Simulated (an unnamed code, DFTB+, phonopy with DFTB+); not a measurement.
BeS, space group F-43m: vibrational modes at Γ.

Level of theory: DFT LDA, scalar-relativistic, plane waves, PAW, in the unnamed code. Settings: cutoff 420 eV, 9×9×9 k-mesh, fixed occupations, 3×3×3 q-mesh. The program's warnings: phonon interpolation lacks quadrupole term.

The database entry behind the starting cell differs from later determinations by our own check (0.1 to 0.3 % short, probably kX units), so it need not match the best structure at ambient conditions.

No LO-TO term; unit eigenvectors of the mass-weighted matrix. Modes at Γ, with each element's share of the kinetic energy:

| mode | frequency (cm⁻¹) | symmetry | Be % | S % |
| --- | --- | --- | --- | --- |
| 1 | 0.0 | T2 | 22 | 78 |
| 2 | 0.0 | T2 | 22 | 78 |
| 3 | 0.0 | T2 | 22 | 78 |
| 4 | 592.9 | T2 | 78 | 22 |
| 5 | 592.9 | T2 | 78 | 22 |
| 6 | 592.9 | T2 | 78 | 22 |

Displacements in mode 4 (592.9 cm⁻¹), the largest set to 1:
```
Be1  0.00  0.40  1.00
S2   0.00 -0.11 -0.28
```

Question: Read off the main features.

2 atoms give 6 modes, of which three are translations at zero and 3 are optical. In the optical mode the centre of mass rests, so Be takes the share M(S)/(M(Be) + M(S)) = 78 % of the kinetic energy. The highest mode in this list at Γ, 592.9 cm⁻¹, is mostly motion of Be (78 % of the kinetic energy).

The run (unnamed code, DFPT phonons, LDA, BeS, 2 atoms, k-mesh 9×9×9, cutoff 420 eV, q-mesh 3×3×3) took 12 s on 2 threads of AMD EPYC 9R45 (Zen 5), shared host.

[Host names and launcher messages were left out of these logs when they were recorded.]

[Logs are printed without paths, hosts, clocks, repeated set-up lines and the standing remarks that a program may print on its own settings, such as how far it seeks lower states.]

[Hosts, paths, dates, database ids (printed as entryN), source tags and the programs' standing remarks are cut or masked in the printed files.]
